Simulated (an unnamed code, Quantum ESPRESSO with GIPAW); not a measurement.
# 13C and 1H NMR of CH4N2O, calculated

Wanted: NMR shieldings and quadrupolar couplings for each site of CH4N2O.

Calculated with Quantum ESPRESSO with GIPAW 8.0dev (patched build); DFT, PBEsol, plane-wave PAW (pslibrary 1.0.0 recipes), scalar-relativistic, GIPAW; a patched development version of the program.

### Step 1. Set-up

It takes space group P4/nmm (No. 129, tetragonal). Conventional cell: a = 5.162 Å, b = 5.162 Å, c = 5.664 Å, α = 90.00°, β = 90.00°, γ = 90.00°. O has 1 C at 1.20 Å nearest. Nearest to N lie 4 H at 1.05 Å. Nearest to N lie 1 C at 1.21 Å. C has 1 O at 1.20 Å and 1 N at 1.21 Å nearest. Nearest to H lie 1 N at 1.05 Å. Farther neighbours and most contacts between anions are not listed.

The cell is a computed entry of the Materials Project; it need not be the form that is stable at ambient conditions.

This structure had its atoms relaxed beforehand (DFT, PBEsol, plane-wave PAW (pslibrary 1.0.0 recipes), Quantum ESPRESSO with GIPAW), starting from the database entry, since shieldings follow bond lengths closely.

### Step 2. The SCF step

First the ground state. The response equations take the occupied wavefunctions as exact, so conv_thr is set much tighter than for an energy. No empty states are asked for: the response is solved without them. The mesh has a spacing of 0.37 Å⁻¹ at most. The PAW files were made with ld1.x from the pslibrary 1.0.0 recipes, with GIPAW reconstruction switched on.

File scf.in:

```
&control
  calculation = 'scf'
  prefix = 'x'
  outdir = './tmp/'
  pseudo_dir = './'
/
&system
  ibrav = 0
  nat = 16
  ntyp = 4
  ecutwfc = 55
  ecutrho = 340
  nbnd = 24
/
&electrons
  conv_thr = 1.0d-10
  mixing_beta = 0.7
  electron_maxstep = 100
/
ATOMIC_SPECIES
  O 15.999 O.pbesol-n-kjpaw_psl.1.0.0-gipaw.UPF
  N 14.007 N.pbesol-n-kjpaw_psl.1.0.0-gipaw.UPF
  C 12.011 C.pbesol-n-kjpaw_psl.1.0.0-gipaw.UPF
  H 1.008 H.pbesol-kjpaw_psl.1.0.0-gipaw.UPF
CELL_PARAMETERS angstrom
  5.16188800 0.00000000 0.00000000
  0.00000000 5.16188800 0.00000000
  0.00000000 0.00000000 5.66413900
ATOMIC_POSITIONS crystal
  O 0.00000000 0.50000000 0.67317817
  O 0.50000000 0.00000000 0.32682183
  N 0.00000000 0.00000000 -0.00000000
  N 0.50000000 0.50000000 0.00000000
  N 0.00000000 0.50000000 0.24718045
  N 0.50000000 0.00000000 0.75281955
  C 0.50000000 0.00000000 0.53896844
  C 0.00000000 0.50000000 0.46103156
  H 0.50000000 0.33193697 0.89486053
  H -0.00000000 0.83193697 0.10513947
  H 0.66806303 0.50000000 0.10513947
  H 0.83193697 -0.00000000 0.89486053
  H 0.50000000 0.66806303 0.89486053
  H 0.16806303 0.00000000 0.89486053
  H -0.00000000 0.16806303 0.10513947
  H 0.33193697 0.50000000 0.10513947
K_POINTS automatic
  4 4 3 1 1 1
```

Launch:

```console
> mpirun -np 4 pw.x -nk 4 -in scf.in > scf.out
```

Output:

```text
[...]
as large as its charge; the limit is 4.5
     Functions over the limit replaced by smooth ones with the moment of the charge, as mend_augmentation asks: 2
     This moves results (see INPUT_PW). Waves and levels in the save fit builds from 8.0dev_s219 on
     using ibrav=0 with symmetry is DISCOURAGED, use correct ibrav instead

     bravais-lattice index     =            0
     lattice parameter (alat)  =       9.7546  a.u.
     unit-cell volume          =    1018.4686 (a.u.)^3
     number of atoms/cell      =           16
     number of atomic types    =            4
     number of electrons       =        48.00
     number of Kohn-Sham states=           24
     kinetic-energy cutoff     =      55.0000  Ry
     charge density cutoff     =     340.0000  Ry
     scf convergence threshold =      1.0E-10
     mixing beta               =       0.7000
     number of iterations used =            8  plain     mixing
     Exchange-correlation= SLA-PW-PSX-PSC
                           (   1   4  10   8   0   0   0)
[...]
O                 6.00    15.99900     O ( 1.00)
     N                 5.00    14.00700     N ( 1.00)
     C                 4.00    12.01100     C ( 1.00)
     H                 1.00     1.00800     H ( 1.00)

     16 Sym. Ops., with inversion, found ( 8 have fractional translation)
[...]
number of k points=     6
[...]
Dense  grid:   107847 G-vectors     FFT dimensions: (  60,  60,  64)

     Smooth grid:    56191 G-vectors     FFT dimensions: (  48,  48,  54)

     Check: negative core charge=   -0.000008

     Initial potential from superposition of free atoms

     starting charge      47.9998, renormalised to      48.0000
     Starting wfcs are   40 randomized atomic wfcs

     Self-consistent Calculation

     iteration #  1     ecut=    55.00 Ry     beta= 0.70
     Davidson diagonalization with overlap
     ethr =  1.00E-02,  avg # of iterations =  2.0

     total energy              =    -238.42194214 Ry
     estimated scf accuracy    <       1.89418669 Ry

     iteration #  2     ecut=    55.00 Ry     beta= 0.70
     Davidson diagonalization with overlap
     ethr =  3.95E-03,  avg # of iterations =  3.3

     total energy              =    -239.08266169 Ry
     estimated scf accuracy    <       0.81581035 Ry

     iteration #  3     ecut=    55.00 Ry     beta= 0.70
     Davidson diagonalization with overlap
     ethr =  1.70E-03,  avg # of iterations =  3.3

     total energy              =    -239.22871874 Ry
     estimated scf accuracy    <       0.11058911 Ry

[...]
total energy              =    -239.27413979 Ry
[...]
iteration # 22     ecut=    55.00 Ry     beta= 0.70
     Davidson diagonalization with overlap
     ethr =  8.00E-13,  avg # of iterations =  6.0

     total energy              =    -239.27413979 Ry
     estimated scf accuracy    <          2.9E-10 Ry

     iteration # 23     ecut=    55.00 Ry     beta= 0.70
     Davidson diagonalization with overlap
     ethr =  6.09E-13,  avg # of iterations =  3.5

     End of self-consistent calculation
     [one-electron energies left out]

!    total energy              =    -239.27413979 Ry
     total all-electron energy =      -897.813827 Ry
     estimated scf accuracy    <          6.1E-11 Ry

     The total energy is the sum of the following terms:
     one-electron contribution =    -102.95697409 Ry
     hartree contribution      =      69.38608118 Ry
     xc contribution           =     -51.85984821 Ry
     ewald contribution        =     -93.18521091 Ry
     one-center paw contrib.   =     -60.65818776 Ry

     convergence has been achieved in  23 iterations
[...]
JOB DONE.
```

Wall time 20 s (4 MPI ranks of Arm Neoverse V2, shared host); peak memory 0.56 GiB; 80 s of CPU time.

It converged in 23 cycles to an estimated accuracy of 6e-11 Ry, on 6 irreducible k-points.

### Step 3. Magnetic response

The job finds the current that a weak uniform field induces (applied as a long wave, q_gipaw) and the field that this current makes at each nucleus. On atoms with p or d valence electrons much of the paramagnetic part arises close to the nucleus, where the PAW partial waves rebuild the true states. pawproj makes the reconstruction use the PAW data sets' own projectors.

File nmr.in:

```
&inputgipaw
  job = 'nmr'
  prefix = 'x'
  tmp_dir = './tmp/'
  restart_mode = 'from_scratch'
  verbosity = 'low'
  q_gipaw = 0.01
  spline_ps = .true.
  conv_threshold = 1.0d-11
  use_nmr_macroscopic_shape = .false.
  pawproj(1) = .true.
  pawproj(2) = .true.
  pawproj(3) = .true.
  pawproj(4) = .true.
/
```

Launch:

```console
> mpirun -np 4 gipaw.x -in nmr.in > nmr.out
```

Output:

```text
[banner, memory and clock lines left out]
[a note of our patched build left out]

     Parallelizing q-star over 1 images

     IMPORTANT: XC functional enforced from input :
     Exchange-correlation= PBESOL
                           (   1   4  10   8   0   0   0)
     Any further DFT definition will be discarded
     Please, verify this is what you really want

     In N.pbesol-n-kjpaw_psl.1.0.0-gipaw.UPF the largest augmentation function (projectors 1 and 4, L = 1) is 9.4 times
     as large as its charge; the limit is 4.5
     Functions over the limit replaced by smooth ones with the moment of the charge, as in the saved run: 2

     Check: negative core charge=   -0.000008
[...]
projs nearly linearly dependent: l=0  n1,n2= 1, 2  s=  0.99970544
[...]
alpha_pv=     40.8573 eV

     spline_ps is .false., expect some extrapolation errors

     q-space interpolation up to    66.00 Rydberg

     GIPAW job: nmr
     NMR macroscopic correction: no
[...]
Computing the magnetic susceptibility     isolve=0    ethr=  0.1000E-10
     Starting from scratch
     k-point #    1 of     6      pool #  1    cpu time:       0.7
[...]
End of magnetic susceptibility calculation

     f-sum rule (1st term):
           -46.1252          0.0000          0.0000
             0.0000        -46.1252          0.0000
             0.0000          0.0000        -46.1630

     f-sum rule (2nd term):
            -0.8375          0.0000          0.0000
             0.0000         -0.8375          0.0000
             0.0000          0.0000         -0.7970

     f-sum rule (should be   -46.9613):
           -46.9627          0.0000          0.0000
             0.0000        -46.9627          0.0000
             0.0000          0.0000        -46.9600

[... susceptibilities left out ...]
     Contributions to the NMR chemical shifts: -------------------------------

     Macroscopic shape contribution in ppm:                    0.00
             0.0000          0.0000          0.0000
             0.0000          0.0000          0.0000
             0.0000          0.0000          0.0000

     Core contribution in ppm:

     Atom  1  O   pos: (  0.000000  0.500000  0.738678)  core sigma:         270.50
     Atom  2  O   pos: (  0.500000  0.000000  0.358622)  core sigma:         270.50
     Atom  3  N   pos: (  0.000000  0.000000  0.000000)  core sigma:         235.22
     Atom  4  N   pos: (  0.500000  0.500000  0.000000)  core sigma:         235.22
     Atom  5  N   pos: (  0.000000  0.500000  0.271231)  core sigma:         235.22
     Atom  6  N   pos: (  0.500000  0.000000  0.826069)  core sigma:         235.22
     Atom  7  C   pos: (  0.500000  0.000000  0.591410)  core sigma:         199.99
     Atom  8  C   pos: (  0.000000  0.500000  0.505890)  core sigma:         199.99
     Atom  9  H   pos: (  0.500000  0.331937  0.981930)  core sigma:           0.00
     Atom 10  H   pos: (  0.000000  0.831937  0.115370)  core sigma:           0.00
     Atom 11  H   pos: (  0.668063  0.500000  0.115370)  core sigma:           0.00
     Atom 12  H   pos: (  0.831937  0.000000  0.981930)  core sigma:           0.00
     Atom 13  H   pos: (  0.500000  0.668063  0.981930)  core sigma:           0.00
     Atom 14  H   pos: (  0.168063  0.000000  0.981930)  core sigma:           0.00
     Atom 15  H   pos: (  0.000000  0.168063  0.115370)  core sigma:           0.00
     Atom 16  H   pos: (  0.331937  0.500000  0.115370)  core sigma:           0.00

     Bare contribution in ppm:

     Atom  1  O   pos: (  0.000000  0.500000  0.738678)  bare sigma:          51.22
[...]
Atom  2  O   pos: (  0.500000  0.000000  0.358622)  bare sigma:          51.22
[...]
Atom  3  N   pos: (  0.000000  0.000000  0.000000)  bare sigma:          36.80
[...]
Atom  4  N   pos: (  0.500000  0.500000  0.000000)  bare sigma:          36.80
[...]
Atom  5  N   pos: (  0.000000  0.500000  0.271231)  bare sigma:          19.40
[...]
Atom  6  N   pos: (  0.500000  0.000000  0.826069)  bare sigma:          19.40
[...]
Atom  7  C   pos: (  0.500000  0.000000  0.591410)  bare sigma:         -61.57
[...]
Atom  8  C   pos: (  0.000000  0.500000  0.505890)  bare sigma:         -61.57
[...]
Atom  9  H   pos: (  0.500000  0.331937  0.981930)  bare sigma:          14.66
[...]
Atom 10  H   pos: (  0.000000  0.831937  0.115370)  bare sigma:          14.66
[...]
Atom 11  H   pos: (  0.668063  0.500000  0.115370)  bare sigma:          14.66
[...]
Atom 12  H   pos: (  0.831937  0.000000  0.981930)  bare sigma:          14.66
[...]
Atom 13  H   pos: (  0.500000  0.668063  0.981930)  bare sigma:          14.66
[...]
Atom 14  H   pos: (  0.168063  0.000000  0.981930)  bare sigma:          14.66
[...]
Atom 15  H   pos: (  0.000000  0.168063  0.115370)  bare sigma:          14.66
[...]
Atom 16  H   pos: (  0.331937  0.500000  0.115370)  bare sigma:          14.66
[...]
Atom  3  N   pos: (  0.000000  0.000000  0.000000)  para_oo sigma:          -0.17
[...]
Atom  4  N   pos: (  0.500000  0.500000  0.000000)  para_oo sigma:          -0.17
[...]
Atom  5  N   pos: (  0.000000  0.500000  0.271231)  para_oo sigma:          -1.92
[...]
Atom  6  N   pos: (  0.500000  0.000000  0.826069)  para_oo sigma:          -1.92
[...]
Atom  7  C   pos: (  0.500000  0.000000  0.591410)  para_oo sigma:          -1.06
[...]
Atom  8  C   pos: (  0.000000  0.500000  0.505890)  para_oo sigma:          -1.06
[...]
Atom  9  H   pos: (  0.500000  0.331937  0.981930)  para_oo sigma:           0.00
[...]
Atom 10  H   pos: (  0.000000  0.831937  0.115370)  para_oo sigma:           0.00
[...]
Atom 11  H   pos: (  0.668063  0.500000  0.115370)  para_oo sigma:           0.00
[...]
Atom 12  H   pos: (  0.831937  0.000000  0.981930)  para_oo sigma:           0.00
[...]
Atom 13  H   pos: (  0.500000  0.668063  0.981930)  para_oo sigma:           0.00
[...]
Atom 14  H   pos: (  0.168063  0.000000  0.981930)  para_oo sigma:           0.00
[...]
Atom 15  H   pos: (  0.000000  0.168063  0.115370)  para_oo sigma:           0.00
[...]
Atom 16  H   pos: (  0.331937  0.500000  0.115370)  para_oo sigma:           0.00
[...]
Paramagnetic US L_R Q_R contribution in ppm:

     Atom  1  O   pos: (  0.000000  0.500000  0.738678)  para_lq sigma:        -209.95
[...]
Atom  2  O   pos: (  0.500000  0.000000  0.358622)  para_lq sigma:        -209.95
[...]
Atom  3  N   pos: (  0.000000  0.000000  0.000000)  para_lq sigma:         -46.57
[...]
Atom  4  N   pos: (  0.500000  0.500000  0.000000)  para_lq sigma:         -46.57
[...]
Atom  5  N   pos: (  0.000000  0.500000  0.271231)  para_lq sigma:         -51.95
[...]
Atom  6  N   pos: (  0.500000  0.000000  0.826069)  para_lq sigma:         -51.95
[...]
Atom  7  C   pos: (  0.500000  0.000000  0.591410)  para_lq sigma:         -27.32
[...]
Atom  8  C   pos: (  0.000000  0.500000  0.505890)  para_lq sigma:         -27.32
[...]
Atom  9  H   pos: (  0.500000  0.331937  0.981930)  para_lq sigma:           0.00
[...]
Atom 10  H   pos: (  0.000000  0.831937  0.115370)  para_lq sigma:           0.00
[...]
Atom 11  H   pos: (  0.668063  0.500000  0.115370)  para_lq sigma:           0.00
[...]
Atom 12  H   pos: (  0.831937  0.000000  0.981930)  para_lq sigma:           0.00
[...]
Atom 13  H   pos: (  0.500000  0.668063  0.981930)  para_lq sigma:           0.00
[...]
Atom 14  H   pos: (  0.168063  0.000000  0.981930)  para_lq sigma:           0.00
[...]
Atom 15  H   pos: (  0.000000  0.168063  0.115370)  para_lq sigma:           0.00
[...]
Atom 16  H   pos: (  0.331937  0.500000  0.115370)  para_lq sigma:           0.00
[...]
Total NMR chemical shifts in ppm: ---------------------------------------
     (adopting the Simpson convention for anisotropy and asymmetry)-----------

     Atom  1  O   pos: (  0.000000  0.500000  0.738678)  Total sigma:         184.81
           107.2556         -0.0000          0.0000
            -0.0000        107.2556         -0.0000
            -0.0000         -0.0000        339.9039

     O       1    anisotropy:    232.65    eta:    0.0000
[...]
Atom  2  O   pos: (  0.500000  0.000000  0.358622)  Total sigma:         184.81
[... its tensor is left out ...]
     Atom  3  N   pos: (  0.000000  0.000000  0.000000)  Total sigma:         191.48
           194.4048         -0.0000          0.0000
            -0.0000        194.4048          0.0000
             0.0000         -0.0000        185.6313

     N       3    anisotropy:     -8.77    eta:    0.0000
[...]
Atom  4  N   pos: (  0.500000  0.500000  0.000000)  Total sigma:         191.48
[... its tensor is left out ...]
     Atom  5  N   pos: (  0.000000  0.500000  0.271231)  Total sigma:         147.26
            74.0250         -0.0000          0.0000
            -0.0000         74.0250          0.0000
             0.0000          0.0000        293.7377

     N       5    anisotropy:    219.71    eta:    0.0000
[...]
Atom  6  N   pos: (  0.500000  0.000000  0.826069)  Total sigma:         147.26
[... its tensor is left out ...]
     Atom  7  C   pos: (  0.500000  0.000000  0.591410)  Total sigma:          27.34
           -83.8848         -0.0000         -0.0000
            -0.0000        -83.8848         -0.0000
            -0.0000          0.0000        249.7889

     C       7    anisotropy:    333.67    eta:    0.0000
[...]
Atom  8  C   pos: (  0.000000  0.500000  0.505890)  Total sigma:          27.34
[... its tensor is left out ...]
     Atom  9  H   pos: (  0.500000  0.331937  0.981930)  Total sigma:          15.62
             8.9317          0.0000          0.0000
             0.0000         25.6890         10.3396
             0.0000         11.6169         12.2451

     H       9    anisotropy:     24.33    eta:    0.1750
[...]
Atom 10  H   pos: (  0.000000  0.831937  0.115370)  Total sigma:          15.62
[... its tensor is left out ...]
     Atom 11  H   pos: (  0.668063  0.500000  0.115370)  Total sigma:          15.62
[... its tensor is left out ...]
     Atom 12  H   pos: (  0.831937  0.000000  0.981930)  Total sigma:          15.62
[... its tensor is left out ...]
     Atom 13  H   pos: (  0.500000  0.668063  0.981930)  Total sigma:          15.62
[... its tensor is left out ...]
     Atom 14  H   pos: (  0.168063  0.000000  0.981930)  Total sigma:          15.62
[... its tensor is left out ...]
     Atom 15  H   pos: (  0.000000  0.168063  0.115370)  Total sigma:          15.62
[... its tensor is left out ...]
     Atom 16  H   pos: (  0.331937  0.500000  0.115370)  Total sigma:          15.62
[... its tensor is left out ...]
```

It took 1.8 min on 4 MPI ranks; peak memory 0.42 GiB; 7.2 min of CPU time.

The f-sum rule is met to 0.0014 of 47.0 (0.003 %). Converged shieldings require that this miss be small, but a small miss does not prove them. This build smooths some augmentation functions of the files as it reads them, which, it says, moves results; by how much was not measured here.

From the symmetric part of each tensor, with principal values σ11 ≤ σ22 ≤ σ33: σ_iso is their mean, the span is σ33 − σ11 and the skew 3(σ_iso − σ22)/span. (gipaw.x prints an anisotropy in another convention.)

```csv
site,atom no.,atoms in cell,σ_iso (ppm),span (ppm),skew
O,1,2,184.8,232.6,1.00
N(1),3,2,191.5,8.8,-1.00
N(2),5,2,147.3,219.7,1.00
C,7,2,27.3,333.7,1.00
H,9,8,15.62,25.75,0.78
```

The macroscopic shape term is switched off. For a spherical sample the valence susceptibility of this run would add about 7 ppm to every site, a rough estimate, since the susceptibility converges slowly and lacks part of the PAW terms. Differences within the crystal don't depend on it, but shieldings of different compounds can't be compared to better than a few ppm without it.

An axis of order three or more runs through O, N(1), N(2) and C, so two principal values coincide and the skew is ±1. In this run the largest span is that of C (site symmetry 4mm), with principal values -83.9, -83.9 and 249.8 ppm. On O the most shielded direction lies along its short bond to C: a field along the bond can't mix the bonding orbital with those across it, so the paramagnetic term is smallest there. On N(2) the most shielded direction lies along its short bond to C: a field along the bond can't mix the bonding orbital with those across it, so the paramagnetic term is smallest there.

(Continued in part 2 of 2.)

[Banner, clock, file and message-heading lines were taken out of the pw.x and gipaw.x logs.]

[Logs are printed without paths, hosts, clocks, repeated set-up lines and the standing remarks that a program may print on its own settings, such as how far it seeks lower states.]

[Hosts, paths, dates, database ids (printed as entryN), source tags and the programs' standing remarks are cut or masked in the printed files.]

[Where no reference line passes its bar on scatter, no shift is given, so a measured shift of this compound may stand uncompared.]
